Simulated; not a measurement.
# Charge state 0 of Ti_Ca in CaO (Fm-3m)

How does the lattice of CaO (Fm-3m) respond to Ti_Ca at charge 0, and which states lie at the filling edge? The model is a cell of 54 host atoms with 1 Ca taken out and 1 Ti put in.

Program: an electronic-structure code. Level of theory: plane-wave PAW DFT, r2SCAN; relaxation and single points of a defect supercell. Results are calculated unless marked as measured.

## (1) Starting point

The cell holds 54 atoms: 26 Ca, 27 O and 1 Ti. Cell: a = 10.173 Å, b = 10.173 Å, c = 10.173 Å, α = 60.0°, β = 60.0°, γ = 60.0°. It derives from CaO (space group Fm-3m). Nearest the centre at fractional (0.667, 0.667, 0.333): Ti51 at 0.00 Å, O28 at 2.40 Å, O44 at 2.40 Å, O32 at 2.40 Å, O34 at 2.40 Å, O46 at 2.40 Å, O50 at 2.40 Å, Ca21 at 3.39 Å.

Screening for the image-charge correction: ε∞ = 3.85, ε0 = 16.67, computed on the host (DFPT, PBEsol, on the r2SCAN cell), and a cell off the functional's own equilibrium shifts the ionic part.

The cell's shortest repeat is 10.2 Å.

The total moment is held at 2 μB.

## (2) Relaxing the atoms, r2SCAN

Random displacements of about 0.05 Å break the site symmetry at the start, so that the relaxation can reach a distorted minimum if there is one. Forces are taken at one point at (¼, ¼, ¼). The moment is locked at 2 μB to get this spin state; other moments, where tried, are runs of their own.

q0_M2.relax/input.yaml

```yaml
crystal:
  lattice:
    - [0.0, 7.19307716, 7.19307716]
    - [7.19307716, 0.0, 7.19307716]
    - [7.19307716, 7.19307716, 0.0]
  atoms:
    - { symbol: Ca, position: [0.0, 0.0, 0.0] }
    - { symbol: O, position: [0.16666667, 0.16666667, 0.16666667] }
    - { symbol: Ca, position: [0.0, 0.0, 0.33333333] }
    - { symbol: O, position: [0.16666667, 0.16666667, 0.5] }
    - { symbol: Ca, position: [0.0, 0.0, 0.66666667] }
    - { symbol: O, position: [0.16666667, 0.16666667, 0.83333333] }
    - { symbol: Ca, position: [0.0, 0.33333333, 0.0] }
    - { symbol: O, position: [0.16666667, 0.5, 0.16666667] }
    - { symbol: Ca, position: [0.0, 0.33333333, 0.33333333] }
    - { symbol: O, position: [0.16666667, 0.5, 0.5] }
    - { symbol: Ca, position: [0.0, 0.33333333, 0.66666667] }
    - { symbol: O, position: [0.16666667, 0.5, 0.83333333] }
    - { symbol: Ca, position: [0.0, 0.66666667, 0.0] }
    - { symbol: O, position: [0.16666667, 0.83333333, 0.16666667] }
    - { symbol: Ca, position: [0.0, 0.66666667, 0.33333333] }
    - { symbol: O, position: [0.16666667, 0.83333333, 0.5] }
    - { symbol: Ca, position: [0.0, 0.66666667, 0.66666667] }
    - { symbol: O, position: [0.16666667, 0.83333333, 0.83333333] }
    - { symbol: Ca, position: [0.33333333, 0.0, 0.0] }
    - { symbol: O, position: [0.5, 0.16666667, 0.16666667] }
    - { symbol: Ca, position: [0.33333333, 0.0, 0.33333333] }
    - { symbol: O, position: [0.5, 0.16666667, 0.5] }
    - { symbol: Ca, position: [0.33333333, 0.0, 0.66666667] }
    - { symbol: O, position: [0.5, 0.16666667, 0.83333333] }
    - { symbol: Ca, position: [0.33333333, 0.33333333, 0.0] }
    - { symbol: O, position: [0.5, 0.5, 0.16666667] }
    - { symbol: Ca, position: [0.33333333, 0.33333333, 0.33333333] }
    - { symbol: O, position: [0.5, 0.5, 0.5] }
    - { symbol: Ca, position: [0.33333333, 0.33333333, 0.66666667] }
    - { symbol: O, position: [0.5, 0.5, 0.83333333] }
    - { symbol: Ca, position: [0.33333333, 0.66666667, 0.0] }
    - { symbol: O, position: [0.5, 0.83333333, 0.16666667] }
    - { symbol: Ca, position: [0.33333333, 0.66666667, 0.33333333] }
    - { symbol: O, position: [0.5, 0.83333333, 0.5] }
    - { symbol: Ca, position: [0.33333333, 0.66666667, 0.66666667] }
    - { symbol: O, position: [0.5, 0.83333333, 0.83333333] }
    - { symbol: Ca, position: [0.66666667, 0.0, 0.0] }
    - { symbol: O, position: [0.83333333, 0.16666667, 0.16666667] }
    - { symbol: Ca, position: [0.66666667, 0.0, 0.33333333] }
    - { symbol: O, position: [0.83333333, 0.16666667, 0.5] }
    - { symbol: Ca, position: [0.66666667, 0.0, 0.66666667] }
    - { symbol: O, position: [0.83333333, 0.16666667, 0.83333333] }
    - { symbol: Ca, position: [0.66666667, 0.33333333, 0.0] }
    - { symbol: O, position: [0.83333333, 0.5, 0.16666667] }
    - { symbol: Ca, position: [0.66666667, 0.33333333, 0.33333333] }
    - { symbol: O, position: [0.83333333, 0.5, 0.5] }
    - { symbol: Ca, position: [0.66666667, 0.33333333, 0.66666667] }
    - { symbol: O, position: [0.83333333, 0.5, 0.83333333] }
    - { symbol: Ca, position: [0.66666667, 0.66666667, 0.0] }
    - { symbol: O, position: [0.83333333, 0.83333333, 0.16666667] }
    - { symbol: Ti, position: [0.66666667, 0.66666667, 0.33333333], spin: 2.0 }
    - { symbol: O, position: [0.83333333, 0.83333333, 0.5] }
    - { symbol: Ca, position: [0.66666667, 0.66666667, 0.66666667] }
    - { symbol: O, position: [0.83333333, 0.83333333, 0.83333333] }
  host:
    repeats: [3, 3, 3]
    atoms:
      - { symbol: Ca, position: [0.0, 0.0, 0.0] }
      - { symbol: O, position: [0.5, 0.5, 0.5] }
basis:
  ecutwfc: 500
  xc_grid: 2
hamiltonian:
  xc: r2scan
  pseudopotentials: { kind: paw, paw: { folder: soft_1 } }
kpoints:
  mp_grid: { grid: [1, 1, 1], shift: [0.25, 0.25, 0.25] }
magnetization:
  spin_polarized: true
  initial_magnetization: 2
  spin_locking: { lock_magnetization: hard }
scf:
  occupations: { method: fixed }
  max_iter: 60
output:
  forces: true
  charged_corrections:
    epsilon: 3.85
    static_epsilon: 16.67
    defect_position: [0.666667, 0.666667, 0.333333]
relax:
  f_tol: 0.02
  max_steps: 80
  random_displacement: { amplitude: 0.05, seed: 6070 }
checkpoint:
  write: "../q0_M2.relax.run"
  compress: false
  write_wavefunctions: true
  write_every: 100000
```

On the command line:

```sh
$ dft run input.yaml --threads 4 --pin off --max-ram 15073MiB --backend cpu --events-out ev --progress --plain --runs-dir out
```

Numbers of over 12 decimals in the logs are rounded to 6 here.

Output:

```text
[... repeated set-up lines and file paths are left out, and long positions are rounded to six places ...]
Warning: This run holds its total moment fixed (magnetization.spin_locking.lock_magnetization: hard) and mixes its density by anderson or broyden (scf.mixing.algorithm, typed or taken by auto). [...]
Engine: dft, x86_64-unknown-linux-gnu
Pseudopotentials: kind: paw
Pseudopotential: Ca, paw, valence charge 10, recommended cutoff 500 eV (meta_gga), soft_1/Ca.paw
Pseudopotential: O, paw, valence charge 6, recommended cutoff 500 eV (meta_gga), soft_1/O.paw
Pseudopotential: Ti, paw, valence charge 12, recommended cutoff 500 eV (meta_gga), soft_1/Ti.paw
Functional definition: r2SCAN
  parameter k0 = 0.174
  parameter k1 = 0.065
  parameter a1 = 4.9479
  exchange = r2scan_x(k0 = k0, k1 = k1, a1 = a1)
  correlation = r2scan_c
Crystal: 54 atoms, lattice volume = 744.345 Å³
Basis set: ecut = 500 eV, 18883 PW (Γ), exchange–correlation on 150×150×150 points (8 copies of the dense FFT grid, shifted against one another)
Bands: 272, of which v1, the nominal top of the filled ones, is band 217 counted from 1 (216 counted from 0)
Symmetry: 1 space group operations
k-points: 1
Non-local potential: Ca, projectors of the file, l = 0: 3, l = 1: 2, l = 2: 2
Non-local potential: O, projectors of the file, l = 0: 2, l = 1: 2, l = 2: 1
Non-local potential: Ti, projectors of the file, l = 0: 3, l = 1: 2, l = 2: 3, l = 3: 1
PAW form: soft (Blöchl's): semilocal exchange-correlation on the pseudo side does not see the compensation charge
PAW frozen core: Ca, regenerated for the run's functional (the file was generated under x = pbe(κ = 0.804, μ = 0.219515), c = pbe(β = 0.066725))
PAW frozen core: O, regenerated for the run's functional (the file was generated under x = pbe(κ = 0.804, μ = 0.219515), c = pbe(β = 0.066725))
PAW frozen core: Ti, regenerated for the run's functional (the file was generated under x = pbe(κ = 0.804, μ = 0.219515), c = pbe(β = 0.066725))
PAW one-centre angular grid: Ca, 302 points (default); XC on 160 Gauss nodes
PAW one-centre angular grid: O, 302 points (default); XC on 160 Gauss nodes
PAW one-centre angular grid: Ti, 590 points (default); XC on 160 Gauss nodes
Initial density: superposition of atomic densities (chi_scale 0.1, normalization cell, long waves kept (reshape's long-wave potential 0.11 eV rms))
Starting moments: Σ|m| = 2 μB on 1 of 54 sites
Initial wavefunctions: pseudopotential atomic-orbital guess
Functional: x = r2scan, c = r2scan; τ floored in thin density (d = 2e-4 eV/Å³)
SCF iter   1: F=—  HF=-65324.582667 eV  |F-HF|=—  |Δ(HF+E_count)|=         —  Δρ=5.14e-2 (↑5.14e-2 ↓4.42e-2)  dr2=6.66e1  dr2_τ=4.35e-1  dr2_m=1.82e0  M=2.000 μB ∫|m|=2.264 μB  β_m=1.20  ethr=3.10e-3  ⟨swp⟩=9.5  Hψ=3197  notcnv=0  defer=102
preconditioner: auto → Resta (q_TF=auto, 2.494 Å⁻¹)  ε∞=3.2  [insulator: Δε(μ)=0.025 eV  Ē_g=17.796 eV  n_scr=180 (ndim 8)  ℏωp=26.3 eV  f_vac=0.000  ε∞_Penn≈3.2]
spin=Collinear: Resta preconditioning applied to the charge; magnetization (m = ρ↑ − ρ↓) channel mixes plain (no charge-response kernel on spin).
SCF iter   2: F=—  HF=-65318.415059 eV  |F-HF|=—  |Δ(HF+E_count)|=    6.17e0  Δρ=3.13e-2 (↑3.13e-2 ↓2.07e-2)  dr2=1.33e1  dr2_τ=3.64e-1  dr2_m=1.72e0  M=2.000 μB ∫|m|=2.360 μB  β_m=1.20  ethr=3.10e-3  ⟨swp⟩=5.0  Hψ=1373  notcnv=0  defer=97  κ⁻¹=1.0e0(r=1)
SCF iter   3: F=—  HF=-65318.349085 eV  |F-HF|=—  |Δ(HF+E_count)|=   6.60e-2  Δρ=1.49e-2 (↑1.40e-2 ↓1.49e-2)  dr2=6.14e0  dr2_τ=6.82e-2  dr2_m=4.82e-2  M=2.000 μB ∫|m|=2.179 μB  β_m=1.20  ethr=3.07e-3  ⟨swp⟩=4.0  Hψ=1346  notcnv=0  defer=94  κ⁻¹=8.0e-2(r=2)
SCF iter   4: F=—  HF=-65319.299316 eV  |F-HF|=—  |Δ(HF+E_count)|=   9.50e-1  Δρ=9.06e-3 (↑8.84e-3 ↓9.06e-3)  dr2=2.47e0  dr2_τ=2.84e-2  dr2_m=2.75e-3  M=2.000 μB ∫|m|=2.129 μB  β_m=1.20  ethr=1.41e-3  ⟨swp⟩=3.0  Hψ=1178  notcnv=0  defer=103  κ⁻¹=1.5e-2(r=3)
SCF iter   5: F=—  HF=-65320.000773 eV  |F-HF|=—  |Δ(HF+E_count)|=   7.01e-1  Δρ=4.07e-3 (↑4.06e-3 ↓4.07e-3)  dr2=4.08e-1  dr2_τ=7.48e-3  dr2_m=1.27e-3  M=2.000 μB ∫|m|=2.129 μB  β_m=1.20  ethr=5.69e-4  ⟨swp⟩=2.0  Hψ=964  notcnv=0  defer=99  κ⁻¹=3.9e-3(r=4)
SCF iter   6: F=—  HF=-65320.139544 eV  |F-HF|=—  |Δ(HF+E_count)|=   1.39e-1  Δρ=2.11e-3 (↑2.11e-3 ↓2.08e-3)  dr2=7.19e-2  dr2_τ=1.92e-3  dr2_m=7.07e-4  M=2.000 μB ∫|m|=2.127 μB  β_m=1.20  ethr=9.39e-5  ⟨swp⟩=4.0  Hψ=898  notcnv=0  defer=104  κ⁻¹=4.0e-4(r=5)
SCF iter   7: F=—  HF=-65320.159176 eV  |F-HF|=—  |Δ(HF+E_count)|=   1.96e-2  Δρ=9.70e-4 (↑9.70e-4 ↓9.17e-4)  dr2=1.46e-2  dr2_τ=3.79e-4  dr2_m=1.74e-4  M=2.000 μB ∫|m|=2.121 μB  β_m=1.20  ethr=1.66e-5  ⟨swp⟩=3.0  Hψ=957  notcnv=0  defer=106  κ⁻¹=1.3e-4(r=6)
SCF iter   8: F=—  HF=-65320.165920 eV  |F-HF|=—  |Δ(HF+E_count)|=   6.74e-3  Δρ=4.71e-4 (↑4.71e-4 ↓3.63e-4)  dr2=2.02e-3  dr2_τ=4.55e-5  dr2_m=3.50e-5  M=2.000 μB ∫|m|=2.121 μB  β_m=1.20  ethr=3.36e-6  ⟨swp⟩=3.5  Hψ=894  notcnv=0  defer=106  κ⁻¹=1.1e-5(r=7)
SCF iter   9: F=—  HF=-65320.168813 eV  |F-HF|=—  |Δ(HF+E_count)|=   2.89e-3  Δρ=3.95e-4 (↑3.95e-4 ↓2.81e-4)  dr2=1.25e-3  dr2_τ=2.15e-5  dr2_m=2.89e-5  M=2.000 μB ∫|m|=2.121 μB  β_m=1.20  ethr=4.65e-7  ⟨swp⟩=3.0  Hψ=938  notcnv=0  defer=105  κ⁻¹=2.1e-6(r=8)
SCF iter  10: F=—  HF=-65320.170302 eV  |F-HF|=—  |Δ(HF+E_count)|=   1.49e-3  Δρ=3.05e-4 (↑3.05e-4 ↓1.87e-4)  dr2=6.86e-4  dr2_τ=6.49e-6  dr2_m=2.73e-5  M=2.000 μB ∫|m|=2.121 μB  β_m=1.20  ethr=2.88e-7  ⟨swp⟩=3.0  Hψ=894  notcnv=0  defer=106  κ⁻¹=8.4e-6(r=8)
SCF iter  11: F=—  HF=-65320.171312 eV  |F-HF|=—  |Δ(HF+E_count)|=   1.01e-3  Δρ=2.65e-4 (↑2.65e-4 ↓1.60e-4)  dr2=5.04e-4  dr2_τ=7.19e-6  dr2_m=2.30e-5  M=2.000 μB ∫|m|=2.119 μB  β_m=1.20  ethr=1.58e-7  ⟨swp⟩=3.5  Hψ=940  notcnv=0  defer=106  κ⁻¹=5.4e-6(r=8)
SCF iter  12: F=—  HF=-65320.171815 eV  |F-HF|=—  |Δ(HF+E_count)|=   5.04e-4  Δρ=2.50e-4 (↑2.50e-4 ↓1.56e-4)  dr2=4.63e-4  dr2_τ=6.84e-6  dr2_m=1.83e-5  M=2.000 μB ∫|m|=2.119 μB  β_m=1.20  ethr=1.16e-7  ⟨swp⟩=3.0  Hψ=891  notcnv=0  defer=106  κ⁻¹=3.0e-6(r=8)
SCF iter  13: F=—  HF=-65320.173338 eV  |F-HF|=—  |Δ(HF+E_count)|=   1.52e-3  Δρ=2.06e-4 (↑2.06e-4 ↓1.38e-4)  dr2=2.99e-4  dr2_τ=4.94e-6  dr2_m=2.22e-5  M=2.000 μB ∫|m|=2.117 μB  β_m=1.20  ethr=1.07e-7  ⟨swp⟩=4.5  Hψ=1333  notcnv=0  defer=106  κ⁻¹=1.0e-5(r=8)
SCF iter  14: F=—  HF=-65320.173434 eV  |F-HF|=—  |Δ(HF+E_count)|=   9.68e-5  Δρ=1.59e-4 (↑1.59e-4 ↓1.20e-4)  dr2=2.08e-4  dr2_τ=2.23e-6  dr2_m=5.56e-6  M=2.000 μB ∫|m|=2.117 μB  β_m=1.20  ethr=6.89e-8  ⟨swp⟩=2.0  Hψ=855  notcnv=0  defer=106  κ⁻¹=6.3e-5(r=8)
[...]
SCF iter   4: F=—  HF=-65320.935661 eV  |F-HF|=—  |Δ(HF+E_count)|=   1.43e-5  Δρ=4.91e-5 (↑4.91e-5 ↓4.70e-5)  dr2=3.67e-5  dr2_τ=8.59e-7  dr2_m=4.40e-7  M=2.000 μB ∫|m|=2.138 μB  β_m=1.20  ethr=9.84e-8  ⟨swp⟩=2.0  Hψ=864  notcnv=0  defer=100  κ⁻¹=1.9e-3(r=3)
SCF iter   5: F=—  HF=-65320.937121 eV  |F-HF|=—  |Δ(HF+E_count)|=   1.46e-3  Δρ=3.24e-5 (↑3.24e-5 ↓2.77e-5)  dr2=1.24e-5  dr2_τ=2.60e-7  dr2_m=1.02e-7  M=2.000 μB ∫|m|=2.138 μB  β_m=1.20  ethr=8.45e-9  ⟨swp⟩=2.0  Hψ=829  notcnv=0  defer=100  κ⁻¹=4.9e-4(r=4)
SCF iter   6: F=—  HF=-65320.937129 eV  |F-HF|=—  |Δ(HF+E_count)|=   7.84e-6  Δρ=2.29e-5 (↑2.29e-5 ↓1.48e-5)  dr2=3.51e-6  dr2_τ=7.10e-8  dr2_m=1.74e-7  M=2.000 μB ∫|m|=2.138 μB  β_m=1.20  ethr=2.87e-9  ⟨swp⟩=2.0  Hψ=829  notcnv=0  defer=100  κ⁻¹=1.2e-4(r=5)
SCF iter   7: F=—  HF=-65320.937133 eV  |F-HF|=—  |Δ(HF+E_count)|=   4.21e-6  Δρ=2.06e-5 (↑2.06e-5 ↓1.24e-5)  dr2=2.52e-6  dr2_τ=3.86e-8  dr2_m=1.34e-7  M=2.000 μB ∫|m|=2.138 μB  β_m=1.20  ethr=8.09e-10  ⟨swp⟩=2.5  Hψ=843  notcnv=0  defer=100  κ⁻¹=1.6e-5(r=6)
SCF iter   8: F=—  HF=-65320.937136 eV  |F-HF|=—  |Δ(HF+E_count)|=   2.33e-6  Δρ=1.94e-5 (↑1.94e-5 ↓1.19e-5)  dr2=2.30e-6  dr2_τ=2.92e-8  dr2_m=1.02e-7  M=2.000 μB ∫|m|=2.138 μB  β_m=1.20  ethr=5.80e-10  ⟨swp⟩=2.5  Hψ=819  notcnv=0  defer=100  κ⁻¹=4.3e-6(r=7)
SCF iter   9: F=—  HF=-65320.937140 eV  |F-HF|=—  |Δ(HF+E_count)|=   4.00e-6  Δρ=1.67e-5 (↑1.67e-5 ↓1.08e-5)  dr2=1.81e-6  dr2_τ=1.95e-8  dr2_m=6.24e-8  M=2.000 μB ∫|m|=2.138 μB  β_m=1.20  ethr=5.29e-10  ⟨swp⟩=2.5  Hψ=875  notcnv=0  defer=100  κ⁻¹=2.4e-6(r=8)
SCF iter  10: F=—  HF=-65320.937147 eV  |F-HF|=—  |Δ(HF+E_count)|=   7.22e-6  Δρ=9.80e-6 (↑9.80e-6 ↓7.13e-6)  dr2=6.85e-7  dr2_τ=1.07e-8  dr2_m=1.71e-8  M=2.000 μB ∫|m|=2.138 μB  β_m=1.20  ethr=4.18e-10  ⟨swp⟩=3.5  Hψ=1125  notcnv=0  defer=100  κ⁻¹=2.6e-5(r=8)
SCF iter  11: F=—  HF=-65320.937150 eV  |F-HF|=—  |Δ(HF+E_count)|=   2.76e-6  Δρ=4.93e-6 (↑4.93e-6 ↓3.20e-6)  dr2=1.41e-7  dr2_τ=4.08e-9  dr2_m=1.12e-8  M=2.000 μB ∫|m|=2.138 μB  β_m=1.20  ethr=1.58e-10  ⟨swp⟩=3.5  Hψ=1125  notcnv=0  defer=100  κ⁻¹=4.9e-5(r=8)
SCF iter  12: F=—  HF=-65320.937151 eV  |F-HF|=—  |Δ(HF+E_count)|=   8.88e-7  Δρ=2.57e-6 (↑2.57e-6 ↓1.48e-6)  dr2=3.38e-8  dr2_τ=1.23e-9  dr2_m=5.95e-9  M=2.000 μB ∫|m|=2.138 μB  β_m=1.20  ethr=2.30e-11  ⟨swp⟩=4.0  Hψ=1640  notcnv=0  κ⁻¹=9.8e-4(r=8)
SCF iter  13: F=-65320.937151 eV  HF=-65320.937151 eV  |F-HF|=8.19e-9  |Δ(HF+E_count)|=   3.42e-7  Δρ=1.15e-6 (↑1.15e-6 ↓6.47e-7)  dr2=8.47e-9  dr2_τ=3.30e-10  dr2_m=1.31e-9  M=2.000 μB ∫|m|=2.138 μB  ethr=7.79e-12  ⟨swp⟩=4.0  Hψ=1613  notcnv=0
SCF 6 converged in 13 iterations: F = -65320.937151 eV  dr2 = 8.47e-9
relax step   6: F+E_penalty+E_count = -65320.93715088 eV  Δ(F+E_penalty+E_count) = -1.594e-3 eV  max|allowed force component| = 1.779e-2 eV/Å  Δτ_max = 0.0115 Å  (13 SCF iters, accepted)
NSCF: frozen V_eff on 1 k-points
the band table was solved once a step of the walk had ended and its energy, with any forces and stress, was formed, with the checks that follow a solve (2505 applications of the Hamiltonian). They found nothing against the state; [...]
iter 1 solved again at ethr=1.96e-12 eV; its pass at ethr=3.10e-3 eV (dr2=8.51e-9 eV) is discarded
SCF iter   1: F=—  HF=-65320.937151 eV  |F-HF|=—  |Δ(HF+E_count)|=         —  Δρ=1.15e-6 (↑1.15e-6 ↓6.47e-7)  dr2=8.48e-9  dr2_τ=3.30e-10  dr2_m=1.31e-9  M=2.000 μB ∫|m|=2.138 μB  β_m=1.20  ethr=1.96e-12  ⟨swp⟩=2.5  Hψ=1893  notcnv=0
SCF iter   2: F=-65320.937151 eV  HF=-65320.937151 eV  |F-HF|=7.55e-9  |Δ(HF+E_count)|=   6.79e-9  Δρ=1.13e-6 (↑1.13e-6 ↓6.16e-7)  dr2=8.18e-9  dr2_τ=1.88e-10  dr2_m=6.77e-10  M=2.000 μB ∫|m|=2.138 μB  ethr=1.95e-12  ⟨swp⟩=3.0  Hψ=1233  notcnv=0
SCF 7 converged in 2 iterations: F = -65320.937151 eV  dr2 = 8.18e-9
NSCF: frozen V_eff on 1 k-points
the band table was solved once a step of the walk had ended and its energy, with any forces and stress, was formed, with the checks that follow a solve (1754 applications of the Hamiltonian). They found nothing against the state; [...]
SCF converged after 2 iterations
Stability not checked: this state was not tested for a lower state beside it, because the mixer in use, unlike msr1, does not test its closes by its own steps (another_mixer; see scf.mixing.algorithm and scf.lower_state_search)
Magnetization: 2.0000 μB (218.0000 up, 216.0000 down)
Absolute magnetization: 2.1416 μB (∫|ρ↑−ρ↓|, with the PAW one-centre terms)
Spin contamination: 0.0067 ħ² per cell (⟨S²⟩ above its minimum at these occupations)
Per-site moments (μB) at R_I (Å): [(0.00471431, 0.990665), (0.000257786, 0.987322), (0.00056351, 0.988318), [... 51 left out ...]
Free energy (F): -65320.937151 eV
Harris-Foulkes:  -65320.937151 eV  (|F-HF|=7.55e-9)
Internal energy: -65320.937151 eV  (E = F + TS)
E sigma→0 (E₀):  -65320.937151 eV
Fermi energy:    10.843292 (↑ 10.843292, ↓ 7.344537) eV
--- Per-component energies (eV) ---
  E_band       = -3134.866024
  E_kinetic    = 11540.100454
  E_local      = -24436.323706  (includes V_loc(G=0)·N_el)
  E_nonlocal   = 3787.772639
  E_hartree    = 8187.334427
  E_xc         = -5386.294875
  E_vxc        = -7671.987459  (∫ρ·V_xc dr)
  E_paw        = -28146.315496  (= ΣΔE_a)
  E_vpaw       = -3201.393908  (= ΣTr[D̂ρ^β])
  E_aug_tail   = 0.007156  (compensation charges beyond the density's cutoff)
  E_vtau       = 472.289742  (kinetic-family band-sum trace: ∫τ·v_τ [+ j·A + Jᵃ·Aᵃ] dr)
  E_ewald      = -30860.364578
  E_core_change = -6.853171  (= ΣΔE_core)
  E_smearing   = -0.000000  (= −TS)
  E_closure    = -0.000000  (closes the sum)
  Σ components = -65320.937151   (vs F -65320.937151, Δ=0.00e0)
--- Forces (eV/Å), atoms counted from 1 ---
  atom   1  Ca    -0.00201660     0.00005901     0.01626166
  atom   2  O     -0.00000932     0.00373692    -0.00169366
  [... 25 atoms left out ...]
  atom  28  O     -0.00259767    -0.00073482     0.00600687
  [... 3 atoms left out ...]
  atom  32  O      0.00051725    -0.00815908    -0.00353755
  atom  33  Ca    -0.00056886    -0.01098115    -0.00587548
  atom  34  O      0.01013939     0.00024815     0.00162681
  atom  35  Ca     0.00597018     0.00120480     0.00159884
  [... 8 atoms left out ...]
  atom  44  O     -0.01117593     0.00376245    -0.00338185
  atom  45  Ca    -0.00900150     0.00025648     0.00144233
  atom  46  O     -0.00288768     0.00697298    -0.00078323
  [... 3 atoms left out ...]
  atom  50  O      0.00195442     0.00563282    -0.00813320
  atom  51  Ti     0.00010599     0.00036847    -0.00177268
  [... 3 atoms left out ...]
  max |Σ_I F_I| component: 8.25e-2 eV/Å
--- Band table (eV) ---
  k-point 0 ↑: bands = ["-48.9376", "-31.6944", "-31.6713", "-31.6696", [... 264 left out ...] "15.6923", "15.7890", "15.8092", "15.8570"]
  k-point 0 ↓: bands = ["-47.3060", "-31.6905", "-31.6674", "-31.6657", [... 264 left out ...] "15.7676", "15.8160", "15.8517", "15.8687"]
--- Relaxed structure (6 steps of the walk, 5 accepted, 0 SCFs on fresh bases) ---
  F+E_penalty+E_count = -65320.93715088 eV   max|allowed force component| = 1.779e-2 eV/Å
  atoms:
    - { symbol: Ca, position: [-5.078125750270228e-5, -0.001569, 0.001090] }
    - { symbol: O, position: [0.166897, 0.165352, 0.166980] }
    [... 25 atoms left out ...]
    - { symbol: O, position: [0.500797, 0.499379, 0.500100] }
    [... 3 atoms left out ...]
    - { symbol: O, position: [0.509898, 0.822311, 0.177307] }
    - { symbol: Ca, position: [0.336698, 0.664288, 0.335298] }
    - { symbol: O, position: [0.510072, 0.822323, 0.490992] }
    - { symbol: Ca, position: [0.336682, 0.664224, 0.664490] }
    [... 8 atoms left out ...]
    - { symbol: O, position: [0.823730, 0.508486, 0.177400] }
    - { symbol: Ca, position: [0.665786, 0.335114, 0.335363] }
    - { symbol: O, position: [0.823946, 0.508501, 0.491046] }
    [... 3 atoms left out ...]
    - { symbol: O, position: [0.832928, 0.831543, 0.168169] }
    - { symbol: Ti, position: [0.666920, 0.665414, 0.334174] }
    [... 3 atoms left out ...]
```

The job ended after 3.8 min (4 threads of Intel Xeon Platinum 8559C (Emerald Rapids), shared host; peak memory 3.3 GiB; 15 min of CPU time).

[end of part 1 of 2]

[Logs are printed without paths, hosts, clocks, repeated set-up lines and the standing remarks that a program may print on its own settings, such as how far it seeks lower states.]

[Hosts, paths, dates, database ids (printed as entryN), source tags and the programs' standing remarks are cut or masked in the printed files.]

[A defect's name tells the site on which it was built; relaxed atoms can leave that site.]

[For some hosts the program warned that the k-mesh of the response run may be too coarse for force constants and the static dielectric constant; such warnings are not shown here.]
